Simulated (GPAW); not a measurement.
# Magnetic state of SmO from several starts

A self-consistent run ends on one state, which hangs on the start. Several orders of SmO are started in GPAW and their energies compared.

Calculated with GPAW 26.7.0; PBE with U = 7.5 eV on Sm f; plane waves with GPAW's PAW setups, scalar-relativistic.

## 1. The starting structure

Symmetry: Fm-3m, No. 225, cubic system. Conventional cell: a = 5.032 Å, b = 5.032 Å, c = 5.032 Å, α = 90.00°, β = 90.00°, γ = 90.00°. Nearest to Sm lie 6 O at 2.52 Å. Nearest to O lie 6 Sm at 2.52 Å. Farther neighbours and most contacts between anions are not listed.

Coordinates:

```cif
data_structure
_symmetry_space_group_name_H-M 'Fm-3m'
_symmetry_Int_Tables_number 225
_cell_length_a 5.0320
_cell_length_b 5.0320
_cell_length_c 5.0320
_cell_angle_alpha 90.000
_cell_angle_beta 90.000
_cell_angle_gamma 90.000
_cell_volume 127.42
loop_
_atom_site_label
_atom_site_type_symbol
_atom_site_symmetry_multiplicity
_atom_site_Wyckoff_symbol
_atom_site_fract_x
_atom_site_fract_y
_atom_site_fract_z
_atom_site_occupancy
Sm1 Sm 4 a 0.00000 0.00000 0.00000 1
O1 O 4 b 0.50000 0.00000 0.00000 1
```

## 2. Start 1: ferro +

Parallel moments need no larger cell; this start tests for a ferromagnetic state only. A Hubbard term is added for the open shell, at a value in common use.

Input file order1.py:

```python
import json
import numpy as np
from ase import Atoms
from ase.parallel import paropen, parprint
from gpaw import GPAW

atoms = Atoms(['Sm', 'O'],
    cell=[[0.0, 2.516, 2.516],
         [2.516, 0.0, 2.516],
         [2.516, 2.516, 0.0]],
    scaled_positions=[[0.0, 0.0, 0.0],
         [0.5, 0.5, 0.5]],
    pbc=True,
    magmoms=[5.0, 0.0])
atoms.calc = GPAW(mode={'name': 'pw', 'ecut': 700},
    xc='PBE',
    kpts={'size': (8, 8, 8), 'gamma': True},
    occupations={'name': 'fermi-dirac', 'width': 0.05},
    convergence={'density': 1e-05, 'energy': 1e-05},
    maxiter=200,
    setups={'Sm': ':f,7.5'},
    symmetry={'tolerance': 1e-4},
    txt='order1.txt')
e = atoms.get_potential_energy(force_consistent=True)
res = {'free_energy': e, 'energy_sigma0': atoms.get_potential_energy(), 'fermi_energy': atoms.calc.get_fermi_level()}
res['moments'] = atoms.get_magnetic_moments().tolist()
res['total'] = atoms.get_magnetic_moment()
parprint('site moments (muB):', np.round(res['moments'], 3))
parprint(f"total moment: {res['total']:.3f} muB")
parprint(f'free energy: {e:.6f} eV')
atoms.calc.write('order1.gpw')
with paropen('results.json', 'w') as f:
    json.dump(res, f)
```

Started as:

```console
OMP_NUM_THREADS=1 python3 order1.py > order1.log
```

Output:

```text
site moments (muB): [ 5.585 -0.082]
total moment: 5.908 muB
free energy: -16.017646 eV

--- order1.txt ---
Input parameters:
  mode=PW(ecut=700),
  convergence={'density': 1e-05, 'energy': 1e-05},
  kpts=MonkhorstPack(size=(8, 8, 8), gamma=True),
  maxiter=200,
  occupations=Occupations(name='fermi-dirac', width=0.05),
  setups={'Sm': ':f,7.5'},
  symmetry=Symmetry(tolerance=0.0001),
  xc=XC(name='PBE')

Diagonalizing LCAO Hamiltonian
Converting LCAO to pw mode

               O

       Sm

Atoms  # Å, Bohr magnetons
|   | symbol |        x |        y |        z |    initial magnetic moments |
|---|--------|----------|----------|----------|-----------------------------|
| 0 |     Sm | 0.000000 | 0.000000 | 0.000000 | ( 0.0000,  0.0000,  5.0000) |
| 1 |      O | 2.516000 | 2.516000 | 2.516000 | ( 0.0000,  0.0000,  0.0000) |

Unit cell  # Å
| periodic |        x |        y |        z |  lengths |    angles |
|----------|----------|----------|----------|----------|-----------|
|      yes | 0.000000 | 2.516000 | 2.516000 | 3.558161 | 60.000000 |
|      yes | 2.516000 | 0.000000 | 2.516000 | 3.558161 | 60.000000 |
|      yes | 2.516000 | 2.516000 | 0.000000 | 3.558161 | 60.000000 |

Number of symmetries: 48

BZ-sampling:
  Number of BZ points: 512
  Number of IBZ points: 29

  Monkhorst-Pack size: [8, 8, 8]
  Monkhorst-Pack shift: [0.0625, 0.0625, 0.0625]

K-points  # in reciprocal-cell coordinates
|     |                                coordinates |     weight |
|-----|--------------------------------------------|------------|
|   0 | (  0.00000000,   0.00000000,   0.00000000) | 0.00195312 |
|   1 | (  0.12500000,   0.12500000,   0.00000000) | 0.01171875 |
|   2 | (  0.12500000,   0.12500000,   0.12500000) | 0.01562500 |
|   3 | (  0.25000000,   0.12500000,   0.12500000) | 0.02343750 |
|   4 | (  0.25000000,   0.25000000,   0.00000000) | 0.01171875 |
|   5 | (  0.25000000,   0.25000000,   0.12500000) | 0.04687500 |
|   6 | (  0.25000000,   0.25000000,   0.25000000) | 0.01562500 |
|   7 | (  0.37500000,   0.25000000,  -0.37500000) | 0.04687500 |
|   8 | (  0.37500000,   0.25000000,   0.12500000) | 0.04687500 |
|   9 | (  0.37500000,   0.25000000,   0.25000000) | 0.04687500 |
| ... |                                            |            |
|  28 | (  0.50000000,   0.50000000,   0.50000000) | 0.00781250 |

Plane wave coefficients: 1363
Cutoff: 700.0 eV

Spin-components: 2 (collinear spins)
Bands:           21
Projectors:      13
Spin-degeneracy: 1
Datatype:        complex128

Parallelization:
  kpt:    1
  domain: 1
  band:   1

Density:
  Valence electrons: 22.0
  Components: 2
  Grid points: [24 24 24]
  Charge: 0.0  # |e|

Potential:
  Grid points: [24 24 24]

species:
  Sm:
    name:    Samarium
    Z:       62.0
    valence: 16
    core:    46
    charge:  0.0  # [|e|]
    Hubbard: {U: 7.5,  # eV
              l: 3,
              scale: True}
    compensation charges:
      type: gauss
      rc: 0.35  # [Å]
      lmax: 2
    cutoffs:
      filter: 1.17  # [Å]
      core: 1.94  # [Å]
    projectors
    | kind |    occ | energy [eV] | rcut [Å] |
    |------|--------|-------------|----------|
    |   5s |  2.000 |     -43.270 |    1.164 |
    |   6s |  2.000 |      -3.583 |    1.164 |
    |   5p |  6.000 |     -23.232 |    1.164 |
    |   6p |  0.000 |      -1.208 |    1.164 |
    |   5d |  0.000 |      -1.682 |    1.164 |
    |   4f |  6.000 |      -2.465 |    1.164 |
    |    d |        |      25.529 |    1.164 |
    |    f |        |      24.746 |    1.164 |

    Using partial waves for Sm as LCAO basis

  O:
    name:    Oxygen
    Z:       8.0
    valence: 6
    core:    2
    charge:  0.0  # [|e|]
    compensation charges:
      type: gauss
      rc: 0.21  # [Å]
      lmax: 2
    cutoffs:
      filter: 1.17  # [Å]
      core: 0.83  # [Å]
    projectors
    | kind |    occ | energy [eV] | rcut [Å] |
    |------|--------|-------------|----------|
    |   2s |  2.000 |     -23.961 |    0.688 |
    |   2p |  4.000 |      -9.029 |    0.598 |
    |    s |        |       3.251 |    0.688 |
    |    p |        |      18.182 |    0.598 |
    |    d |        |       0.000 |    0.619 |

    Using partial waves for O as LCAO basis

Reference energy: -285778.622018  # eV

eigensolver:
  PPCG
  Converge bands: occupied
  niter=2

density mixing:
  MSR1-Mixer
  Pratt-step length: 0.05
  Maximum mixing coefficient: 0.75
  Old densities: 10
  SVD Regularization: 0.005
  Good broyden scale: 1.0
  Trust region scale: 1.0
  Backstep threshold: 4.0
  History deletion threshold: 6.0
  Fourier metric: weight=20.0, sigma=0.015

occupation numbers:
  Fermi-Dirac:
    width: 0.0500  # eV

poisson solver:
  ecut: 5600.0  # eV

xc functional:
  name: PBE with 2 nearest neighbor stencil

convergence criteria:
- Maximum integral of absolute [dens]ity change: 1e-05 electrons / valence electron
- Maximum [total energy] change in last 3 cyles: 1e-05 eV / valence electron
- Maximum integral of absolute [eigenst]ate change: 4e-08 eV^2 / valence electron
maximum number of iterations: 200

SCF iterations
|iter     |      energy | eigst |  dens |  magmom |
|---------|-------------|-------|-------|---------|
|iter:   1|       0s |  -16.729745 | -0.36 |       |  +5.0079|
|iter:   2|       3s |  -15.824323 | -1.62 | -0.93 |  +5.0356|
|iter:   3|       6s |  -15.082876 | -0.68 | -0.95 |  +5.2690|
|iter:   4|       9s |  -15.443850 | -1.35 | -1.16 |  +5.5289|
|iter:   5|      12s |  -15.860298 | -1.68 | -1.34 |  +5.8259|
|iter:   6|      15s |  -15.974317 | -2.32 | -1.81 |  +5.9523|
|iter:   7|      18s |  -15.985420 | -3.75 | -1.96 |  +5.9500|
|iter:   8|      21s |  -15.989085 | -2.68 | -1.94 |  +5.9120|
|iter:   9|      24s |  -15.991912 | -3.51 | -2.27 |  +5.9166|
|iter:  10|      27s |  -15.992175 | -4.22 | -2.84 |  +5.9077|
|iter:  11|      30s |  -15.992215 | -5.35 | -3.39 |  +5.9052|
|iter:  12|      33s |  -15.992216c| -6.60 | -3.75 |  +5.9059|
|iter:  13|      36s |  -15.992227c| -5.89 | -3.68 |  +5.9075|
|iter:  14|      39s |  -15.992228c| -7.73c| -4.33 |  +5.9075|
|iter:  15|      42s |  -15.992228c| -7.87c| -4.63 |  +5.9076|
|iter:  16|      43s |  -15.992228c| -8.65c| -5.44c|  +5.9076|

Converged in 16 steps
Energy contributions relative to reference atoms: (reference = -285778.622018)

Energy contributions:
  Kinetic:          18.225460
  Coulomb:         -16.796171
  Zero:              0.392044
  External:          0.000000
  Xc:              -17.788143
  Entropy:          -0.050837
  Spinorbit:         0.000000
  ----------------------------
  Free energy:     -16.017646
  Extrapolated:    -15.992228

dipole moment: (-28.730124, -28.730124, -28.730124)  # |e|*Ang

Total magnetic moment: (0.000000, 0.000000, 5.907576)

Local magnetic moments
|        x |        y |         z |
|----------|----------|-----------|
| 0.000000 | 0.000000 |  5.584533 |  # Sm   0
| 0.000000 | 0.000000 | -0.081960 |  # O    1

Fermi level: 11.692
Eigenvalues  # (at kpt = [0.000, 0.000, 0.000])
| band index |      eig [eV] | occ [0-1] |      eig [eV] | occ [0-1] |
|------------|---------------|-----------|---------------|-----------|
|          0 |       -28.002 |     1.000 |       -25.405 |     1.000 |
|        ... |               |           |               |           |
|          2 |        -7.177 |     1.000 |        -5.152 |     1.000 |
|          3 |        -7.177 |     1.000 |        -5.152 |     1.000 |
|          4 |        -7.177 |     1.000 |        -5.152 |     1.000 |
|          5 |         7.615 |     1.000 |         7.766 |     1.000 |
|          6 |         7.615 |     1.000 |         7.766 |     1.000 |
|          7 |         7.615 |     1.000 |         7.766 |     1.000 |
|          8 |         7.893 |     1.000 |        12.876 |     0.000 |
|          9 |         8.430 |     1.000 |        14.341 |     0.000 |
|         10 |         8.430 |     1.000 |        14.341 |     0.000 |
|         11 |         8.430 |     1.000 |        14.341 |     0.000 |
|         12 |        11.871 |     0.027 |        16.706 |     0.000 |
|         13 |        12.100 |     0.000 |        16.706 |     0.000 |
|         14 |        12.100 |     0.000 |        18.092 |     0.000 |
|         15 |        12.100 |     0.000 |        19.882 |     0.000 |
|         16 |        13.321 |     0.000 |        19.882 |     0.000 |
|         17 |        13.321 |     0.000 |        19.882 |     0.000 |
|        ... |               |           |               |           |
|         20 |        15.775 |     0.000 |        20.350 |     0.000 |

No gap
No difference between direct/indirect transitions
```

Run time: 51 s. Hardware: 1 MPI rank of Arm Neoverse V2, shared host; peak memory 0.22 GiB.

Read from the output:

* magnetization: 5.908 μB
* final state: ferromagnetic
* largest moment: 5.585 μB

After 16 cycles the largest moment stands at 5.58 μB.

## 3. Run 2 (antiferro q=(0,0,1/2) +-)

Another pattern of signs weighs the neighbour shells otherwise.

The cell is doubled to 4 atoms to hold this order. Its mesh is chosen so that both cells sample the same points.

order2.py is the script of step 2 with these lines changed:

```diff
@@ -6,13 +6,15 @@
 
-atoms = Atoms(['Sm', 'O'],
+atoms = Atoms(['Sm', 'Sm', 'O', 'O'],
     cell=[[0.0, 2.516, 2.516],
          [2.516, 0.0, 2.516],
-         [2.516, 2.516, 0.0]],
+         [5.032, 5.032, 0.0]],
     scaled_positions=[[0.0, 0.0, 0.0],
-         [0.5, 0.5, 0.5]],
+         [0.0, 0.0, 0.5],
+         [0.5, 0.5, 0.25],
+         [0.5, 0.5, 0.75]],
     pbc=True,
-    magmoms=[5.0, 0.0])
+    magmoms=[5.0, -5.0, 0.0, 0.0])
 atoms.calc = GPAW(mode={'name': 'pw', 'ecut': 700},
     xc='PBE',
-    kpts={'size': (8, 8, 8), 'gamma': True},
+    kpts={'size': (8, 8, 4), 'gamma': True},
     occupations={'name': 'fermi-dirac', 'width': 0.05},
@@ -22,3 +24,3 @@
     symmetry={'tolerance': 1e-4},
-    txt='order1.txt')
+    txt='order2.txt')
 e = atoms.get_potential_energy(force_consistent=True)
@@ -30,3 +32,3 @@
 parprint(f'free energy: {e:.6f} eV')
-atoms.calc.write('order1.gpw')
+atoms.calc.write('order2.gpw')
 with paropen('results.json', 'w') as f:
```

Started as:

```console
OMP_NUM_THREADS=1 python3 order2.py > order2.log
```

Output:

```text
Input parameters:
  mode=PW(ecut=700),
  convergence={'density': 1e-05, 'energy': 1e-05},
  kpts=MonkhorstPack(size=(8, 8, 4), gamma=True),
  maxiter=200,
  occupations=Occupations(name='fermi-dirac', width=0.05),
  setups={'Sm': ':f,7.5'},
  symmetry=Symmetry(tolerance=0.0001),
  xc=XC(name='PBE')

Diagonalizing LCAO Hamiltonian
Converting LCAO to pw mode

                       O
               O

               Sm
       Sm

Atoms  # Å, Bohr magnetons
|   | symbol |        x |        y |        z |    initial magnetic moments |
|---|--------|----------|----------|----------|-----------------------------|
| 0 |     Sm | 0.000000 | 0.000000 | 0.000000 | ( 0.0000,  0.0000,  5.0000) |
| 1 |     Sm | 2.516000 | 2.516000 | 0.000000 | ( 0.0000,  0.0000, -5.0000) |
| 2 |      O | 2.516000 | 2.516000 | 2.516000 | ( 0.0000,  0.0000,  0.0000) |
| 3 |      O | 5.032000 | 5.032000 | 2.516000 | ( 0.0000,  0.0000,  0.0000) |

Number of symmetries: 4

BZ-sampling:
  Number of BZ points: 256
  Number of IBZ points: 78

  Monkhorst-Pack size: [8, 8, 4]
  Monkhorst-Pack shift: [0.0625, 0.0625, 0.125]

Plane wave coefficients: 2713
Cutoff: 700.0 eV

Spin-components: 2 (collinear spins)
Bands:           31
Projectors:      26
Spin-degeneracy: 1
Datatype:        complex128

Parallelization:
  kpt:    1
  domain: 1
  band:   1

Density:
  Valence electrons: 44.0
  Components: 2
  Grid points: [24 24 45]
  Charge: 0.0  # |e|

Potential:
  Grid points: [24 24 45]

[... setups left out ...]
Reference energy: -571557.244037  # eV

convergence criteria:
- Maximum integral of absolute [dens]ity change: 1e-05 electrons / valence electron
- Maximum [total energy] change in last 3 cyles: 1e-05 eV / valence electron
- Maximum integral of absolute [eigenst]ate change: 4e-08 eV^2 / valence electron
maximum number of iterations: 200

SCF iterations
|iter     |      energy | eigst |  dens |  magmom |
|---------|-------------|-------|-------|---------|
|iter:   1|       0s |  -33.410904 | +0.44 |       |  +0.0000|
|iter:   2|      24s |  -31.550747 | -0.68 | -0.96 |  +0.0000|
|iter:   3|      48s |  -30.275431 | -0.01 | -0.98 |  -0.0015|
|iter:   4|      71s |  -32.400858 | -0.77 | -1.16 |  +0.0623|
|iter:   5|      95s |  -31.773499 | -1.61 | -0.93 |  -0.0163|
|iter:   6|     119s |  -32.720990 | -1.69 | -1.11 |  +0.0318|
[...]
|iter:  17|     379s |  -34.616675 | -3.42 | -1.76 |  -0.0105|
|iter:  18|     401s |  -34.680332 | -3.50 | -1.80 |  -0.0073|
|iter:  19|     424s |  -34.657555 | -3.85 | -1.82 |  -0.0064|
|iter:  20|     446s |  -34.691227 | -3.88 | -1.95 |  -0.0091|
```

Wall time 8.4 min (1 MPI rank); peak memory 0.49 GiB.

The run was cut off at its time limit.

It was cut off while still iterating. More time helps where the residual falls; where it has stalled, the mixing must change.

(Continued in part 2 of 2.)

[Logs and program files are shortened in this print: banners, set-up blocks, solver, clock and traceback lines can be left out without a mark of their own.]

[Logs are printed without paths, hosts, clocks, repeated set-up lines and the standing remarks that a program may print on its own settings, such as how far it seeks lower states.]

[Hosts, paths, dates, database ids (printed as entryN), source tags and the programs' standing remarks are cut or masked in the printed files.]

[Where a cell is said to come from a database of computed structures, the database is the Materials Project.]
